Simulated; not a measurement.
# Charge state −1 of Na_Mg in MgF2 (P4_2/mnm)

Wanted: the geometry of Na_Mg at charge −1 in MgF2 (P4_2/mnm), and the states that it brings. We take a cell of 72 host atoms with 1 Mg taken out and 1 Na put in.

Method: plane-wave PAW DFT, PBEsol; relaxation and single points of a defect supercell at fixed charge in a uniform background.

### Step 1. Set-up

The cell holds 72 atoms: 23 Mg, 48 F and 1 Na. Its edges and angles: a = 9.279 Å, b = 9.279 Å, c = 9.191 Å, α = 90.0°, β = 90.0°, γ = 90.0°. It derives from MgF2 (space group P4_2/mnm). Nearest the centre at fractional (0.500, 0.500, 0.667): Na68 at 0.00 Å, F15 at 1.99 Å, F71 at 1.99 Å, F28 at 2.00 Å, F54 at 2.00 Å, F34 at 2.00 Å, F48 at 2.00 Å, Mg62 at 3.06 Å. The cell carries charge −1.

Coordinates:

```xyz
72
Lattice="9.2787 0.0000 0.0000 0.0000 9.2787 0.0000 0.0000 0.0000 9.1909" Properties=species:S:1:pos:R:3 pbc="T T T"
Mg    2.3197    2.3197    1.5318
Mg    0.0000    0.0000    0.0000
F     3.2315    3.2315    0.0000
F     3.7276    0.9118    1.5318
F     1.4079    1.4079    0.0000
F     0.9118    3.7276    1.5318
Mg    2.3197    2.3197    4.5955
Mg    0.0000    0.0000    3.0636
F     3.2315    3.2315    3.0636
F     3.7276    0.9118    4.5955
F     1.4079    1.4079    3.0636
F     0.9118    3.7276    4.5955
Mg    2.3197    2.3197    7.6591
Mg    0.0000    0.0000    6.1273
F     3.2315    3.2315    6.1273
F     3.7276    0.9118    7.6591
F     1.4079    1.4079    6.1273
F     0.9118    3.7276    7.6591
Mg    2.3197    6.9591    1.5318
Mg    0.0000    4.6394    0.0000
F     3.2315    7.8709    0.0000
F     3.7276    5.5512    1.5318
F     1.4079    6.0472    0.0000
F     0.9118    8.3669    1.5318
Mg    2.3197    6.9591    4.5955
Mg    0.0000    4.6394    3.0636
F     3.2315    7.8709    3.0636
F     3.7276    5.5512    4.5955
F     1.4079    6.0472    3.0636
F     0.9118    8.3669    4.5955
Mg    2.3197    6.9591    7.6591
Mg    0.0000    4.6394    6.1273
F     3.2315    7.8709    6.1273
F     3.7276    5.5512    7.6591
F     1.4079    6.0472    6.1273
F     0.9118    8.3669    7.6591
Mg    6.9591    2.3197    1.5318
Mg    4.6394    0.0000    0.0000
F     7.8709    3.2315    0.0000
F     8.3669    0.9118    1.5318
F     6.0472    1.4079    0.0000
F     5.5512    3.7276    1.5318
Mg    6.9591    2.3197    4.5955
Mg    4.6394    0.0000    3.0636
F     7.8709    3.2315    3.0636
F     8.3669    0.9118    4.5955
F     6.0472    1.4079    3.0636
F     5.5512    3.7276    4.5955
Mg    6.9591    2.3197    7.6591
Mg    4.6394    0.0000    6.1273
F     7.8709    3.2315    6.1273
F     8.3669    0.9118    7.6591
F     6.0472    1.4079    6.1273
F     5.5512    3.7276    7.6591
Mg    6.9591    6.9591    1.5318
Mg    4.6394    4.6394    0.0000
F     7.8709    7.8709    0.0000
F     8.3669    5.5512    1.5318
F     6.0472    6.0472    0.0000
F     5.5512    8.3669    1.5318
Mg    6.9591    6.9591    4.5955
Mg    4.6394    4.6394    3.0636
F     7.8709    7.8709    3.0636
F     8.3669    5.5512    4.5955
F     6.0472    6.0472    3.0636
F     5.5512    8.3669    4.5955
Mg    6.9591    6.9591    7.6591
Na    4.6394    4.6394    6.1273
F     7.8709    7.8709    6.1273
F     8.3669    5.5512    7.6591
F     6.0472    6.0472    6.1273
F     5.5512    8.3669    7.6591
```

The host's dielectric constants go in as inputs: (2.03, 2.03, 2.06) for the electrons alone, (5.73, 5.73, 4.84) with the ions, from a response run on this crystal (DFPT, PBEsol) at that run's own cell.

The cell's shortest repeat is 9.2 Å.

### Step 2. Relaxing the atoms, PBEsol

Each atom starts 0.05 Å or so off its site in a random direction: a symmetric start keeps its symmetry, and would miss off-centre moves and Jahn–Teller distortions. Forces are taken at one point at (¼, ¼, ¼). The cell holds 1 electron more than the neutral one, with a uniform background that keeps it neutral on the whole.

The input, qm1.relax/input.yaml:

```yaml
crystal:
  lattice:
    - [4.63936861, 0.0, 0.0]
    - [0.0, 4.63936861, 0.0]
    - [0.0, 0.0, 3.06364118]
  atoms:
    - { symbol: Mg, position: [0.5, 0.5, 0.5] }
    - { symbol: Mg, position: [0.0, 0.0, 0.0] }
    - { symbol: F, position: [0.69653738, 0.69653738, 0.0] }
    - { symbol: F, position: [0.80346262, 0.19653738, 0.5] }
    - { symbol: F, position: [0.30346262, 0.30346262, 0.0] }
    - { symbol: F, position: [0.19653738, 0.80346262, 0.5] }
  supercell: [2, 2, 3]
  defects: [{ substitution: { at: 67, symbol: Na } }]
total_charge: -1
basis:
  ecutwfc: 420
  xc_grid: 2
hamiltonian:
  xc: pbesol
  pseudopotentials: { kind: paw, paw: { folder: soft_1 }, xc_functional: pbe }
kpoints:
  mp_grid: { grid: [1, 1, 1], shift: [0.25, 0.25, 0.25] }
scf:
  occupations: { method: fixed }
  max_iter: 100
output:
  forces: true
  charged_corrections: { epsilon: [2.03, 2.03, 2.06], static_epsilon: [5.73, 5.73, 4.84] }
relax:
  f_tol: 0.02
  max_steps: 80
  random_displacement: { amplitude: 0.05, seed: 2030 }
checkpoint:
  write: "../qm1.relax.run"
  compress: false
  write_wavefunctions: true
  write_every: 100000
```

On the command line:

```console
$ dft run input.yaml --threads 4 --pin off --max-ram 15073MiB --backend cpu --events-out ev --progress --plain --runs-dir out
```

Numbers of over 12 decimals in the logs are rounded to 6 here.

Log:

```text
[... repeated set-up lines and file paths are left out, and long positions are rounded to six places ...]
Engine: dft, aarch64-unknown-linux-gnu
Pseudopotentials: kind: paw
Pseudopotential: Mg, paw, valence charge 10, recommended cutoff 420 eV (normal), soft_1/Mg.paw
Pseudopotential: F, paw, valence charge 7, recommended cutoff 420 eV (normal), soft_1/F.paw
Pseudopotential: Na, paw, valence charge 9, recommended cutoff 420 eV (normal), soft_1/Na.paw
Functional definition: PBEsol
  exchange = pbesol_x
  correlation = pbesol_c
Crystal: 72 atoms, lattice volume = 791.292 Å³
Basis set: ecut = 420 eV, 15483 PW (Γ), exchange–correlation on 128×128×128 points (8 copies of the dense FFT grid, shifted against one another)
Bands: 360, of which v1, the nominal top of the filled ones, is band 288 counted from 1 (287 counted from 0)
Symmetry: 1 space group operations
k-points: 1
Non-local potential: Mg, projectors of the file, l = 0: 3, l = 1: 2, l = 2: 1
Non-local potential: F, projectors of the file, l = 0: 2, l = 1: 2, l = 2: 1
Non-local potential: Na, projectors of the file, l = 0: 3, l = 1: 2, l = 2: 1
PAW form: soft (Blöchl's): semilocal exchange-correlation on the pseudo side does not see the compensation charge
PAW frozen core: Mg, regenerated for the run's functional, and the local potential with it (the file was generated under x = pbe(κ = 0.804, μ = 0.219515), c = pbe(β = 0.066725))
PAW frozen core: F, regenerated for the run's functional, and the local potential with it (the file was generated under x = pbe(κ = 0.804, μ = 0.219515), c = pbe(β = 0.066725))
PAW frozen core: Na, regenerated for the run's functional, and the local potential with it (the file was generated under x = pbe(κ = 0.804, μ = 0.219515), c = pbe(β = 0.066725))
PAW one-centre angular grid: Mg, 110 points (default); XC on 64 Gauss nodes
PAW one-centre angular grid: F, 110 points (default); XC on 64 Gauss nodes
PAW one-centre angular grid: Na, 110 points (default); XC on 64 Gauss nodes
Initial density: superposition of atomic densities (chi_scale 0.1, normalization cell, long waves kept (reshape's long-wave potential 0.07 eV rms))
Initial wavefunctions: pseudopotential atomic-orbital guess
Functional: x = pbesol(κ = 0.804, μ = 0.123457), c = pbesol(β = 0.046)
SCF iter   1: F=—  HF=-84011.077427 eV  |F-HF|=—  |Δ(HF+E_count)|=         —  Δρ=1.18e-1  dr2=7.38e1  ethr=3.10e-3  ⟨swp⟩=5.0  Hψ=1065  notcnv=0  defer=69
preconditioner: auto → Resta (q_TF=auto, 2.588 Å⁻¹)  ε∞=3.0  [insulator: Δε(μ)=6.068 eV  Ē_g=18.364 eV  n_scr=250 (ndim 8)  ℏωp=25.9 eV  f_vac=0.004  ε∞_Penn≈3.0]
SCF iter   2: F=—  HF=-83988.433235 eV  |F-HF|=—  |Δ(HF+E_count)|=    2.26e1  Δρ=4.69e-2  dr2=1.55e1  ethr=3.10e-3  ⟨swp⟩=3.0  Hψ=656  notcnv=0  defer=69
SCF iter   3: F=—  HF=-83985.386731 eV  |F-HF|=—  |Δ(HF+E_count)|=    3.05e0  Δρ=1.85e-2  dr2=3.07e0  ethr=2.68e-3  ⟨swp⟩=2.0  Hψ=559  notcnv=0  defer=70
SCF iter   4: F=—  HF=-83984.633322 eV  |F-HF|=—  |Δ(HF+E_count)|=   7.53e-1  Δρ=4.12e-3  dr2=1.71e-1  ethr=5.32e-4  ⟨swp⟩=3.0  Hψ=676  notcnv=0  defer=68
SCF iter   5: F=—  HF=-83984.631494 eV  |F-HF|=—  |Δ(HF+E_count)|=   1.83e-3  Δρ=1.45e-3  dr2=1.22e-2  ethr=2.97e-5  ⟨swp⟩=3.0  Hψ=450  notcnv=0  defer=70
SCF iter   6: F=—  HF=-83984.641608 eV  |F-HF|=—  |Δ(HF+E_count)|=   1.01e-2  Δρ=1.09e-3  dr2=5.10e-3  ethr=2.12e-6  ⟨swp⟩=2.0  Hψ=489  notcnv=0  defer=70
SCF iter   7: F=—  HF=-83984.642513 eV  |F-HF|=—  |Δ(HF+E_count)|=   9.06e-4  Δρ=1.45e-4  dr2=1.05e-4  ethr=8.86e-7  ⟨swp⟩=2.0  Hψ=557  notcnv=0  defer=70
SCF iter   8: F=—  HF=-83984.642718 eV  |F-HF|=—  |Δ(HF+E_count)|=   2.04e-4  Δρ=3.57e-5  dr2=5.68e-6  ethr=1.82e-8  ⟨swp⟩=2.0  Hψ=649  notcnv=0  defer=70
SCF iter   9: F=-83984.642721 eV  HF=-83984.642721 eV  |F-HF|=1.56e-7  |Δ(HF+E_count)|=   3.02e-6  Δρ=1.37e-5  dr2=8.98e-7  ethr=9.86e-10  ⟨swp⟩=4.0  Hψ=1076  notcnv=0
SCF 1 converged in 9 iterations: F = -83984.642721 eV  dr2 = 8.98e-7
  greatest PAW one-centre occupation: 1.000 electrons in one spin orbital (limit 2), on the Na atom at site 67 (counted from 0), in its partial waves of l = 1
relax step   1: F+E_penalty+E_count = -83984.64272091 eV  Δ(F+E_penalty+E_count) = +0.000e0 eV  max|allowed force component| = 1.708e0 eV/Å  Δτ_max = 0.0000 Å  (9 SCF iters, dr2 threshold 1.00e-5 eV, accepted)
[... the SCF cycles and remarks between the steps are left out from here to the last step ...]
relax step   2: F+E_penalty+E_count = -83985.56233101 eV  Δ(F+E_penalty+E_count) = -9.196e-1 eV  max|allowed force component| = 1.027e0 eV/Å  Δτ_max = 0.0823 Å  (5 SCF iters, dr2 threshold 1.00e-4 eV, accepted)
relax step   3: F+E_penalty+E_count = -83986.24283917 eV  Δ(F+E_penalty+E_count) = -6.805e-1 eV  max|allowed force component| = 5.135e-2 eV/Å  Δτ_max = 0.1699 Å  (5 SCF iters, dr2 threshold 6.60e-5 eV, accepted)
relax step   4: F+E_penalty+E_count = -83986.24284779 eV  Δ(F+E_penalty+E_count) = -8.621e-6 eV  max|allowed force component| = 5.168e-2 eV/Å  Δτ_max = 0.0000 Å  (4 SCF iters, accepted)
SCF iter   1: F=—  HF=-83986.242666 eV  |F-HF|=—  |Δ(HF+E_count)|=         —  Δρ=7.20e-4  dr2=1.63e-3  ethr=2.76e-6  ⟨swp⟩=5.0  Hψ=694  notcnv=0  defer=70
SCF iter   2: F=—  HF=-83986.242414 eV  |F-HF|=—  |Δ(HF+E_count)|=   2.52e-4  Δρ=3.71e-4  dr2=4.52e-4  ethr=2.84e-7  ⟨swp⟩=2.0  Hψ=445  notcnv=0  defer=70
SCF iter   3: F=—  HF=-83986.242349 eV  |F-HF|=—  |Δ(HF+E_count)|=   6.49e-5  Δρ=4.73e-5  dr2=1.10e-5  ethr=7.84e-8  ⟨swp⟩=2.0  Hψ=557  notcnv=0  defer=68
SCF iter   4: F=—  HF=-83986.244137 eV  |F-HF|=—  |Δ(HF+E_count)|=   1.79e-3  Δρ=2.21e-5  dr2=2.11e-6  ethr=1.90e-9  ⟨swp⟩=2.0  Hψ=557  notcnv=0  defer=68
SCF iter   5: F=—  HF=-83986.244137 eV  |F-HF|=—  |Δ(HF+E_count)|=   7.32e-8  Δρ=7.76e-6  dr2=2.95e-7  ethr=3.67e-10  ⟨swp⟩=2.0  Hψ=465  notcnv=0  defer=68
SCF iter   6: F=-83986.244137 eV  HF=-83986.244137 eV  |F-HF|=1.20e-8  |Δ(HF+E_count)|=   2.22e-8  Δρ=2.62e-6  dr2=3.51e-8  ethr=1.74e-11  ⟨swp⟩=4.0  Hψ=1108  notcnv=0
SCF 5 converged in 6 iterations: F = -83986.244137 eV  dr2 = 3.51e-8
relax step   5: F+E_penalty+E_count = -83986.24413667 eV  Δ(F+E_penalty+E_count) = -1.289e-3 eV  max|allowed force component| = 3.863e-3 eV/Å  Δτ_max = 0.0089 Å  (6 SCF iters, accepted)
NSCF: frozen V_eff on 1 k-points
the band table was solved once a step of the walk had ended and its energy, with any forces and stress, was formed, with the checks that follow a solve (1508 applications of the Hamiltonian). They found nothing against the state; [...]
SCF converged after 6 iterations
Free energy (F): -83986.244137 eV
Harris-Foulkes:  -83986.244137 eV  (|F-HF|=1.20e-8)
Internal energy: -83986.244137 eV  (E = F + TS)
E sigma→0 (E₀):  -83986.244137 eV
Fermi energy:    2.280838 eV
--- Per-component energies (eV) ---
  E_band       = -9758.841572
  E_kinetic    = 11306.709201
  E_local      = -66226.718703  (includes V_loc(G=0)·N_el)
  E_nonlocal   = 8975.421423
  E_hartree    = 23169.850807
  E_xc         = -4327.442113
  E_vxc        = -5589.706660  (∫ρ·V_xc dr)
  E_paw        = -16468.033390  (= ΣΔE_a)
  E_vpaw       = -4564.280947  (= ΣTr[D̂ρ^β])
  E_aug_tail   = 0.029800  (compensation charges beyond the density's cutoff)
  E_ewald      = -40419.506937
  E_core_change = 3.445775  (= ΣΔE_core)
  E_smearing   = -0.000000  (= −TS)
  E_closure    = -0.000000  (closes the sum)
  E_deformation_potential = -12.814892  (in the stress; not in F)
  Σ components = -83986.244137   (vs F -83986.244137, Δ=0.00e0)
--- Forces (eV/Å), atoms counted from 1 ---
  atom   1  Mg    -0.00236562    -0.00068713    -0.00021087
  atom   2  Mg     0.00089953    -0.00080725    -0.00008414
  [... 12 atoms left out ...]
  atom  15  F      0.00103687    -0.00039936     0.00013804
  [... 12 atoms left out ...]
  atom  28  F     -0.00305592     0.00208029    -0.00005885
  [... 5 atoms left out ...]
  atom  34  F     -0.00277181     0.00185819     0.00120110
  atom  35  F      0.00104794    -0.00044109    -0.00014646
  [... 12 atoms left out ...]
  atom  48  F      0.00296025    -0.00270249     0.00120130
  [... 5 atoms left out ...]
  atom  54  F      0.00146739    -0.00153356    -0.00059291
  [... 1 atom left out ...]
  atom  56  Mg     0.00088933     0.00034152     0.00294065
  [... 5 atoms left out ...]
  atom  62  Mg    -0.00001580    -0.00080396    -0.00386329
  [... 5 atoms left out ...]
  atom  68  Na    -0.00114937     0.00004648    -0.00017845
  [... 2 atoms left out ...]
  atom  71  F      0.00011494     0.00088760    -0.00116523
  [... 1 atom left out ...]
  max |Σ_I F_I| component: 6.52e-5 eV/Å
--- Charged-cell corrections in eV (Makov–Payne, q = -1.000 e, ε = [5.730, 5.730, 4.840]) ---
  F (periodic)     = -83986.244137  (uncorrected; the corrections below are reported, never added to it)
  E_corr1          = +0.406973  (monopole, q²α_M/2ε̄L, of the cell on which ε is isotropic)
  F Makov-Payne    = -83985.837164  (F + E_corr1; no measured alignment; for a localised charge, not one spread in a band: unchecked)
  no potential alignment in this run, which stands beside a crystal: run the host's input off dft write-host-input, and read the two finished runs by dft place-levels (neither reads a slab, a wire or a sheet, whose cell leaves a vacuum)
--- Band table (eV) ---
  k-point 0: bands = ["-68.4781", "-68.4769", "-68.4742", "-68.4740", [... 352 left out ...] "17.7962", "17.8064", "17.8437", "17.8911"]
--- Relaxed structure (5 steps of the walk, 5 accepted, 0 SCFs on fresh bases) ---
  F+E_penalty+E_count = -83986.24413667 eV   max|allowed force component| = 3.863e-3 eV/Å
  atoms:
    - { symbol: Mg, position: [0.249903, 0.250203, 0.165698] }
    - { symbol: Mg, position: [-0.000282, 5.075061800657761e-5, -0.000821] }
    [... 12 atoms left out ...]
    - { symbol: F, position: [0.337707, 0.338128, 0.665701] }
    [... 12 atoms left out ...]
    - { symbol: F, position: [0.394577, 0.605311, 0.479648] }
    [... 5 atoms left out ...]
    - { symbol: F, position: [0.394580, 0.605292, 0.851743] }
    - { symbol: F, position: [0.150097, 0.653020, 0.665714] }
    [... 12 atoms left out ...]
    - { symbol: F, position: [0.604937, 0.394760, 0.479525] }
    [... 5 atoms left out ...]
    - { symbol: F, position: [0.604959, 0.394740, 0.851845] }
    [... 1 atom left out ...]
    - { symbol: Mg, position: [0.499730, 0.500043, -0.001716] }
    [... 5 atoms left out ...]
    - { symbol: Mg, position: [0.499724, 0.500080, 0.333108] }
    [... 5 atoms left out ...]
    - { symbol: Na, position: [0.499838, 0.499973, 0.665695] }
    [... 2 atoms left out ...]
    - { symbol: F, position: [0.661779, 0.661969, 0.665697] }
    [... 1 atom left out ...]
```

Wall time 65 s (4 threads of Arm Neoverse V1, shared host); peak memory 1.8 GiB.

The steps of the relaxation:

| step | energy less that of the first step (eV) | largest force component (eV/Å) |
| --- | --- | --- |
| 1 | 0.0000 | 1.7079 |
| 2 | -0.9196 | 1.0274 |
| 3 | -1.6001 | 0.0514 |
| 4 | -1.6001 | 0.0517 |
| 5 | -1.6014 | 0.0039 |

The atoms that moved most (Å, from the sites as typed, ahead of the random displacement, the mean shift of all atoms taken out):

| atom | dx | dy | dz | length |
| --- | --- | --- | --- | --- |
| F48 | 0.064 | -0.065 | -0.179 | 0.201 |
| F54 | 0.064 | -0.065 | 0.179 | 0.201 |
| F28 | -0.064 | 0.065 | -0.178 | 0.200 |
| F34 | -0.064 | 0.065 | 0.178 | 0.200 |
| F71 | 0.096 | 0.095 | 0.000 | 0.134 |
| F15 | -0.096 | -0.095 | 0.000 | 0.134 |
| F47 | 0.038 | -0.054 | -0.022 | 0.070 |
| F41 | 0.038 | -0.054 | 0.022 | 0.070 |

The largest force component ends at 0.0039 eV/Å, within the tolerance of 0.02 eV/Å. The energy fell by 1.60 eV, counted from the randomly displaced start.

Neighbours of Na68 at the end:

| atom | distance (Å) |
| --- | --- |
| F71 | 2.125 |
| F15 | 2.126 |
| F48 | 2.198 |
| F54 | 2.198 |
| F34 | 2.198 |
| F28 | 2.198 |
| Mg62 | 3.057 |
| Mg56 | 3.057 |

(Part 1 of 2 ends here.)

[Logs are printed without paths, hosts, clocks, repeated set-up lines and the standing remarks that a program may print on its own settings, such as how far it seeks lower states.]

[Hosts, paths, dates, database ids (printed as entryN), source tags and the programs' standing remarks are cut or masked in the printed files.]

[A defect's name tells the site on which it was built; relaxed atoms can leave that site.]

[For some hosts the program warned that the k-mesh of the response run may be too coarse for force constants and the static dielectric constant; such warnings are not shown here.]
